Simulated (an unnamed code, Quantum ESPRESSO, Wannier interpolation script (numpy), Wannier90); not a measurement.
# CaPd: intrinsic spin Hall effect, part 2 of 2

Wanted: a Wannier model of CaPd with spin–orbit coupling and its spin Hall conductivity.

Quantum ESPRESSO and Wannier90; PBEsol, plane waves, spinors with spin–orbit coupling; Wannier interpolation.

So far. Step 2 (SCF on spinors): The run, held to time reversal, converged; its Fermi energy lies at 11.55 eV on this program's zero.

In doubt: a PseudoDojo file used here is known to give poor structures and forces, which bears on pressures, cells, forces and phonons.

**7. Check of the interpolation**

Level of this step: PBEsol plane-wave DFT on spinors with spin-orbit coupling, PseudoDojo norm-conserving fully relativistic potentials; Wannier interpolation (Wannier90).

Before any sum the model is held against the path.

w.win

```
(the same file with)
geninterp = true
```

On the command line:

```sh
$ OMP_NUM_THREADS=1 postw90.x w > geninterp.out
```

The log of the run:

```text
[excerpt: banners, tables of k-points and intermediate centres left out]
                                    SYSTEM
                                    ------
                              Lattice Vectors (Ang)
                    a_1     3.505685   0.000000   0.000000
                    a_2     0.000000   3.505685   0.000000
                    a_3     0.000000   0.000000   3.505685
                   Unit Cell Volume:      43.08428  (Ang^3)
                        Reciprocal-Space Vectors (Ang^-1)
                    b_1     1.792284   0.000000   0.000000
                    b_2     0.000000   1.792284   0.000000
                    b_3     0.000000   0.000000   1.792284
 *----------------------------------------------------------------------------*
 |   Site       Fractional Coordinate          Cartesian Coordinate (Ang)     |
 +----------------------------------------------------------------------------+
 | ca   1   0.00000   0.00000   0.00000   |    0.00000   0.00000   0.00000    |
 | pd   1   0.50000   0.50000   0.50000   |    1.75284   1.75284   1.75284    |
 *----------------------------------------------------------------------------*
 *-------------------------------- POSTW90 -----------------------------------*
 |  Number of Wannier Functions               :                36             |
 |  Number of electrons per state             :                 1             |
 |  Scissor shift applied to conduction bands :             0.000             |
 |  Number of valence bands                   :       not defined             |
 |  Fermi energy (eV)                         :             0.000             |
 |  Output verbosity (1=low, 5=high)          :                 1             |
 |  Timing Level (1=low, 5=high)              :                 1             |
[... cut ...]
 |  Global interpolation k-points defined     :                 F             |
 *----------------------------------------------------------------------------*
 *----------------------------------------------------------------------------*
 *------------------------Generic Band Interpolation--------------------------*
 |  Compute Properties at given k-points      :                 T             |
 |  Calculate band gradients                  :                 F             |
 |  Write data into a single file             :                 T             |
 *----------------------------------------------------------------------------*
 *---------------------------------- K-MESH ----------------------------------*
 +----------------------------------------------------------------------------+
 |                    Distance to Nearest-Neighbour Shells                    |
 |                    ------------------------------------                    |
 |          Shell             Distance (Ang^-1)          Multiplicity         |
 |          -----             -----------------          ------------         |
 +----------------------------------------------------------------------------+
 | The b-vectors are chosen automatically                                     |
 | The following shells are used:                       1                     |
 +----------------------------------------------------------------------------+
 |                        Shell   # Nearest-Neighbours                        |
 |                        -----   --------------------                        |
 |                          1               6                                 |
 +----------------------------------------------------------------------------+
 | Completeness relation is fully satisfied [Eq. (B1), PRB 56, 12847 (1997)]  |
 +----------------------------------------------------------------------------+
 |                  b_k Vectors (Ang^-1) and Weights (Ang^2)                  |
 |                  ----------------------------------------                  |
 |            No.         b_k(x)      b_k(y)      b_k(z)        w_b           |
 |            ---        --------------------------------     --------        |
 +----------------------------------------------------------------------------+
 |                           b_k Directions (Ang^-1)                          |
 |                           -----------------------                          |
 |            No.           x           y           z                         |
 |            ---        --------------------------------                     |
 +----------------------------------------------------------------------------+
 Reading restart information from file w.chk :
 written on   at 21:10:12 ... done
 *---------------------------------------------------------------------------*
 |                      Generic Band Interpolation routines                  |
 *---------------------------------------------------------------------------*
 |                                All done.                                  |
 *---------------------------------------------------------------------------*
 *===========================================================================*
 *===========================================================================*
 All done: postw90 exiting
```

Hardware: 1 MPI rank of Arm Neoverse V2, shared host.

Wannier model against the run's bands. The electronic bands at the labelled points (eV, zero at the Fermi level; # counts the bands kept):

| point | #7 | #8 | #11 | #12 | #13 | #14 | #15 | #16 |
| --- | --- | --- | --- | --- | --- | --- | --- | --- |
| Γ | -1.84 | -1.84 | -1.59 | -1.59 | 3.21 | 3.21 | 3.21 | 3.21 |
| halfway | -1.95 | -1.95 | -1.61 | -1.61 | 2.40 | 2.40 | 2.79 | 2.79 |
| X | -1.94 | -1.94 | -1.50 | -1.50 | -0.14 | -0.14 | 2.39 | 2.39 |
| halfway | -2.13 | -2.13 | -0.19 | -0.19 | -0.03 | -0.03 | 3.25 | 3.25 |
| M | -2.23 | -2.23 | 0.39 | 0.39 | 1.50 | 1.50 | 1.64 | 1.64 |
| halfway | -2.04 | -2.04 | -1.73 | -1.73 | 2.45 | 2.45 | 2.65 | 2.65 |
| Γ | -1.84 | -1.84 | -1.59 | -1.59 | 3.21 | 3.21 | 3.21 | 3.21 |
| halfway | -2.14 | -2.14 | -1.90 | -1.90 | 2.59 | 2.59 | 2.67 | 2.67 |
| R | -1.13 | -1.13 | 0.45 | 0.45 | 0.65 | 0.65 | 0.65 | 0.65 |
| halfway | -2.13 | -2.13 | -0.20 | -0.20 | 0.44 | 0.44 | 2.48 | 2.48 |
| X | -1.94 | -1.94 | -1.50 | -1.50 | -0.14 | -0.14 | 2.39 | 2.39 |

The same for DFT:

| point | #7 | #8 | #11 | #12 | #13 | #14 | #15 | #16 |
| --- | --- | --- | --- | --- | --- | --- | --- | --- |
| Γ | -1.84 | -1.84 | -1.59 | -1.59 | 3.16 | 3.16 | 3.16 | 3.16 |
| X | -1.94 | -1.94 | -1.50 | -1.50 | -0.14 | -0.14 | 2.39 | 2.39 |
| M | -2.23 | -2.23 | 0.39 | 0.39 | 1.50 | 1.50 | 1.64 | 1.64 |
| Γ | -1.84 | -1.84 | -1.59 | -1.59 | 3.16 | 3.16 | 3.16 | 3.16 |
| R | -1.13 | -1.13 | 0.45 | 0.45 | 0.65 | 0.65 | 0.65 | 0.65 |
| X | -1.94 | -1.94 | -1.50 | -1.50 | -0.14 | -0.14 | 2.39 | 2.39 |

Read from the output:

```
miss along the path near the Fermi energy, r.m.s.  : 0.0301 eV
miss along the path near the Fermi energy, largest : 0.1561 eV
```

**8. Sums over the zone**

The spin Berry curvature peaks sharply where spin–orbit coupling splits states near the Fermi energy, so the sum is repeated on finer meshes, and a temperature smooths the occupation step.

A script takes Wannier90's subspace and gauge as they are, with no iterations of its own, and reads the exact spin matrices. Pairs of states closer than 0.02 eV are damped in the spin and orbital sums (the key broadening serves the optics alone). Meshes are rounded to multiples of the Wannier mesh, and the results are averaged over the point group, which imposes its zeros and equalities. 

berry.in

```
seed = w
model = wannier90
reduce_mesh = true
fermi_energy = 11.55288
temperature = 100
threads = 2
electrons = 12
meshes = 24 24 24  48 48 48  72 72 72
outer_window = 6.26 45.61
frozen_window = 6.26 14.55
broadening = 0.1
```

On the command line:

```sh
$ python berry.py berry.in
```

The log of the run:

```text
Wannier interpolation of Berry-phase quantities

 bands 74, functions 36, k-points 64 (4 4 4), neighbours 6
 states in the outer window: 64 to 72; frozen: 12 to 16
 subspace: Omega_I = 32.7810 A^2 [...]; least singular value of the projections 1.00e-01; [...]; share on the trial orbitals 0.9850
 total spread 55.8212 A^2
   n      centre (A)                     spread (A^2)
   1    0.0000    0.0000    0.0000     2.5206
   2    0.0000    0.0000    0.0000     2.5206
   3    0.0000    0.0000    0.0000     2.6234
   4    0.0000    0.0000    0.0000     2.6234
   5    0.0000    0.0000    0.0000     2.6234
   6    0.0000    0.0000    0.0000     2.6234
[...]
sums are averaged over 96 operations of the point group (48 with time reversal)
 Fermi level of the model for 12 electrons at 100 K: 11.7019 eV (+149 meV from the typed one)
 model ready after 5 s

 anomalous Hall conductivity at the Fermi level (S/cm)
   mesh            T = 0: yz          zx          xy    |  T: yz          zx          xy       seconds   points summed
   24   24   24          0.0         0.0         0.0  |         0.0         0.0         0.0      17.0     13824
   48   48   48          0.0         0.0         0.0  |         0.0         0.0         0.0       7.2      5376
   72   72   72          0.0         0.0         0.0  |         0.0         0.0         0.0      17.5     14080
 mesh 24 24 24: spin Hall z:xy x:yz y:zx     154.7     154.7     154.7; orbital    -507.1    -507.1    -507.1; Nernst   0.000   0.000   0.000
 mesh 48 48 48: spin Hall z:xy x:yz y:zx     153.2     153.2     153.2; orbital    -504.5    -504.5    -504.5; Nernst   0.000   0.000   0.000
 mesh 72 72 72: spin Hall z:xy x:yz y:zx     151.6     151.6     151.6; orbital    -502.0    -502.0    -502.0; Nernst   0.000   0.000   0.000
 largest part removed by the averaging on the shifted mesh 24 24 24 (noise of model and mesh): ahc 0, shc 8, ohc 98

 at the Fermi level, T = 100 K: states below 11.994, density of states 0.679 /eV a cell
[...]
plasma energies xx yy zz (eV):    4.357    4.357    4.357
[...]
spin Hall conductivity ((hbar/e) S/cm); rows current, columns field
   x         0.0        0.0        0.0
             0.0        0.0      151.6
             0.0     -151.6        0.0
   y         0.0        0.0     -151.6
             0.0        0.0        0.0
           151.6        0.0        0.0
   z         0.0      151.6        0.0
          -151.6        0.0        0.0
             0.0        0.0        0.0
 orbital (atom-centred) Hall conductivity ((hbar/e) S/cm); rows current, columns field
   x         0.0        0.0        0.0
             0.0        0.0     -502.0
             0.0      502.0        0.0
   y         0.0        0.0      502.0
             0.0        0.0        0.0
          -502.0        0.0        0.0
   z         0.0     -502.0        0.0
           502.0        0.0        0.0
             0.0        0.0        0.0
[...]
done after 46 s
```

Run time: 47 s. Hardware: 2 threads; peak memory 0.35 GiB.

Counting electrons on the dense mesh moves the Fermi energy by +149 meV from the typed one; the mesh and smearing of the self-consistent run and the miss of the model all enter. All sums of the script use the moved value.

The model follows the run's bands within 1.5 eV of the Fermi energy to 30 meV r.m.s. and 156 meV at worst, inside the 50 and 400 meV that were set as limits.

On the meshes from coarse to fine the spin Hall component z:xy at 100 K reads 155, 153 and 152 (hbar/e) S/cm. The last step changes it by about 1 %, so at the Fermi energy the sum has settled for this model.

T = 100 K, mesh [72, 72, 72]. The spin Hall conductivity, z:xy = x:yz = y:zx by shift of the Fermi energy, zero at the neutral filling:

| shift of the Fermi energy (eV) | spin Hall conductivity, z:xy = x:yz = y:zx ((hbar/e) S/cm) |
| --- | --- |
| -1.50 | 203 |
| -1.40 | 176 |
| -1.30 | 164 |
| -1.20 | 149 |
| -1.10 | 138 |
| -1.00 | 131 |
| -0.90 | 129 |
| -0.80 | 132 |
| -0.65 | 155 |
| -0.55 | 197 |
| -0.45 | 331 |
| -0.35 | 1049 |
| -0.25 | 368 |
| -0.15 | 210 |
| -0.05 | 163 |
| 0.00 | 152 |
| 0.05 | 145 |
| 0.15 | 143 |
| 0.25 | 162 |
| 0.35 | 196 |
| 0.45 | 188 |
| 0.55 | 117 |
| 0.65 | 82 |
| 0.80 | 62.1 |
| 0.90 | 55.4 |
| 1.00 | 48.7 |
| 1.10 | 41.3 |
| 1.20 | 26.3 |
| 1.30 | -11.9 |
| 1.40 | -109 |
| 1.50 | -125 |

**9. Spin Hall conductivity by postw90**

postw90 gives one component by its own formula, as a check of size and sign.

w.win

```
(the same file with)
berry = true
berry_task = shc
shc_method = qiao
berry_kmesh = 12 12 12
shc_alpha = 1
shc_beta = 2
shc_gamma = 3
kubo_adpt_smr = false
kubo_smr_fixed_en_width = 0.1
fermi_energy_min = 10.5529
fermi_energy_max = 12.5529
fermi_energy_step = 0.1
```

On the command line:

```sh
$ OMP_NUM_THREADS=1 mpirun -n 2 postw90.x w > shc.out
```

The log of the run:

```text
[excerpt: banners, tables of k-points and intermediate centres left out]
                                    SYSTEM
                                    ------
                              Lattice Vectors (Ang)
                    a_1     3.505685   0.000000   0.000000
                    a_2     0.000000   3.505685   0.000000
                    a_3     0.000000   0.000000   3.505685
                   Unit Cell Volume:      43.08428  (Ang^3)
                        Reciprocal-Space Vectors (Ang^-1)
                    b_1     1.792284   0.000000   0.000000
                    b_2     0.000000   1.792284   0.000000
                    b_3     0.000000   0.000000   1.792284
 *----------------------------------------------------------------------------*
 |   Site       Fractional Coordinate          Cartesian Coordinate (Ang)     |
 +----------------------------------------------------------------------------+
 | ca   1   0.00000   0.00000   0.00000   |    0.00000   0.00000   0.00000    |
 | pd   1   0.50000   0.50000   0.50000   |    1.75284   1.75284   1.75284    |
 *----------------------------------------------------------------------------*
 *-------------------------------- POSTW90 -----------------------------------*
 |  Number of Wannier Functions               :                36             |
 |  Number of electrons per state             :                 1             |
 |  Scissor shift applied to conduction bands :             0.000             |
 |  Number of valence bands                   :       not defined             |
 |  Fermi energy     :      21 steps from   10.553 to   12.553 eV             |
 |  Output verbosity (1=low, 5=high)          :                 1             |
 |  Timing Level (1=low, 5=high)              :                 1             |
[... cut ...]
 +----------------------------------------------------------------------------+
 | Completeness relation is fully satisfied [Eq. (B1), PRB 56, 12847 (1997)]  |
 +----------------------------------------------------------------------------+
 |                  b_k Vectors (Ang^-1) and Weights (Ang^2)                  |
 |                  ----------------------------------------                  |
 |            No.         b_k(x)      b_k(y)      b_k(z)        w_b           |
 |            ---        --------------------------------     --------        |
 +----------------------------------------------------------------------------+
 |                           b_k Directions (Ang^-1)                          |
 |                           -----------------------                          |
 |            No.           x           y           z                         |
 |            ---        --------------------------------                     |
 +----------------------------------------------------------------------------+
 Reading restart information from file w.chk :
 written on   at 21:10:12 ... done
 Reading overlaps from w.mmn in get_AA_R
 Reading spin matrices from w.spn in get_SS_R : Created
 Reading spin matrices from w.spn in get_SHC_R : Created
 Reading overlaps from w.mmn in get_SHC_R
 Properties calculated in module  b e r r y
   * Spin Hall Conductivity
     Qiao's SHC (Phys.Rev.B 98.214402)
     Fermi energy scan
 Calculation started
   k-points       wall      diff
 Interpolation grid: 12 12 12
 Using fixed smearing
       fixed smearing width    0.100 eV
 Output data files related to Spin Hall conductivity:
   * w-shc-fermiscan.dat
 All done: postw90 exiting
```

Hardware: 2 MPI ranks.

T = 0 K, mesh [12, 12, 12]. Table of spin Hall conductivity, z:xy by shift of the Fermi energy, zero at the Fermi energy typed for the model:

| shift of the Fermi energy (eV) | spin Hall conductivity, z:xy ((hbar/e) S/cm) |
| --- | --- |
| -1.000 | 131 |
| -0.900 | 115 |
| -0.800 | 112 |
| -0.700 | 112 |
| -0.600 | 113 |
| -0.500 | 225 |
| -0.400 | 225 |
| -0.300 | 225 |
| -0.200 | 1885 |
| -0.100 | 918 |
| 0.000 | 485 |
| 0.100 | 144 |
| 0.200 | 168 |
| 0.300 | 140 |
| 0.400 | 140 |
| 0.500 | 184 |
| 0.600 | 180 |
| 0.700 | 74.1 |
| 0.800 | 73 |
| 0.900 | -50.3 |
| 1.000 | 39.5 |

The scan is centred on the Fermi energy typed for the model. At zero temperature and on this coarse mesh it is a rough check: at zero shift it gives 485, and the dense sum at 100 K gave 152 for this component, at a Fermi energy moved by +149 meV. The two also damp close pairs of states differently (0.1 and 0.02 eV), which matters where spin–orbit splittings are that small.

**10. By hand**

The volume an atom is 21.54 Å³, and its cube root, d = 2.78 Å, serves as a length scale. One conductance quantum over that length gives (e²/h)/d = 3.874×10⁻⁵ S / 2.78×10⁻⁸ cm = 1394 S/cm. The computed 152 (ħ/e) × S/cm is 0.11 of that. For a sample with a resistivity of 50 μΩ cm (σ = 2×10⁴ S/cm, a value assumed for the example) the spin Hall angle, θ = (2e/ħ) σ_s/σ, would be 2 × 152/20000 = 1.5 %; authors who leave out the factor 2 quote half of that.

**11. Summary of results**

| Property | Result |
| --- | --- |
| spin Hall conductivity z:xy (spin:current,field) at 100 K | 152 (hbar/e) S/cm |
| Wannier functions | 36, miss along the path 30 meV r.m.s. near the Fermi energy |

**Reading.** The spin Hall conductivity z:xy is 152 (hbar/e) S/cm. Only the intrinsic part is computed; wherever there are carriers, scattering adds side-jump and skew parts of either sign. The cell comes from a database of computed structures and need not be a phase that has been made.

[Logs and program files are shortened in this print: banners, set-up blocks, solver, clock and traceback lines can be left out without a mark of their own.]

[Logs are printed without paths, hosts, clocks, repeated set-up lines and the standing remarks that a program may print on its own settings, such as how far it seeks lower states.]

[Hosts, paths, dates, database ids (printed as entryN), source tags and the programs' standing remarks are cut or masked in the printed files.]

[Where a cell is said to come from a database of computed structures, the database is the Materials Project.]

[Lattice constants of own cells that a recipe calls measured were typed without a cited source.]

[This study's Quantum ESPRESSO runs used version 7.5.]
